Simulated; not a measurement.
System: InGaSe2 (model structure).

The cell holds 4 atoms: 1 In, 2 Se and 1 Ga. Its edges and angles: a = 4.100 Å, b = 4.100 Å, c = 33.643 Å, α = 90.0°, β = 90.0°, γ = 60.0°. The Ga of the upper face replaced by In in a single layer of GaSe. Vacuum lies along c.

```xyz
4
Lattice="4.1004 0.0000 0.0000 2.0502 3.5510 0.0000 0.0000 0.0000 33.6427" Properties=species:S:1:pos:R:3
In    0.0000    0.0000   11.6420
Se    4.1004    2.3674   12.9890
Se    4.1004    2.3674    7.8663
Ga    0.0000    0.0000    8.9914
```

Computed with an electronic-structure code: DFT, PBE, plane-wave PAW, default files, scalar-relativistic, independent-particle optical response without local fields. Run with response mesh 15×15×1, line width 0.1 eV, cutoff 420 eV, fixed occupations, geometry relaxed. Values taken over the cell's volume include its vacuum. The atoms keep their fractional positions in the strained cell; they aren't relaxed. Excitons and phonon-assisted transitions are missing, and so are local fields; PBE gaps are as a rule too small, which pulls the onset down and the polarisability up.

Q: What does the calculation give for the absorbance of the free sheet against photon energy?

Light drives vertical transitions, so the absorption sets in only above the least direct gap, 1.06 eV, apart from the broadening. The most distinct maxima of the absorbance of the free sheet, E ∥ x or y lie at 3.70 and 5.95 eV, the highest at 3.7 eV. It passes 3 % of its top at 1.55 eV.

Absorbance of the free sheet, E ∥ x or y against photon energy; read off at these points:

photon energy (eV), absorbance of the free sheet, E ∥ x or y (%) and a bar:
```
    0.750        0.0 
    1.000        0.0 
    1.250        0.1 
    1.500        0.9 #
    1.750        0.9 #
    2.000        2.6 ##
    2.250        3.0 ###
    2.500        3.3 ###
    2.750        3.7 ####
    3.000        9.3 #########
    3.250       11.9 ###########
    3.500       16.2 ###############
    3.700       31.5 ##############################
    3.750       30.8 #############################
    4.000       19.7 ###################
    4.250       16.1 ###############
    4.500       15.4 ###############
    4.750       14.6 ##############
    5.000       14.8 ##############
    5.250       14.0 #############
    5.500       10.9 ##########
    5.750       11.9 ###########
    5.950       19.9 ###################
    6.000       18.9 ##################
    6.250       14.5 ##############
    6.500       16.6 ################
    6.750       12.6 ############
    7.000        9.0 #########
    7.250        9.3 #########
    7.500        8.1 ########
    7.750        7.6 #######
    8.000        6.2 ######
    8.250        6.0 ######
    8.500        7.7 #######
    8.700        8.5 ########
    8.750        8.0 ########
    9.000        4.9 #####
    9.250        7.5 #######
    9.300        7.6 #######
    9.500        6.3 ######
    9.750        6.3 ######
   10.000        5.9 ######
```

Cost of the run (SCF and optical response, PBE, InGaSe2, 4 atoms, k-mesh 8×8×1, cutoff 420 eV, dense mesh 15×15×1): 94 s of wall time on 4 threads of Arm Neoverse V2, shared host.

[Logs are printed without paths, hosts, clocks, repeated set-up lines and the standing remarks that a program may print on its own settings, such as how far it seeks lower states.]

[Hosts, paths, dates, database ids (printed as entryN), source tags and the programs' standing remarks are cut or masked in the printed files.]
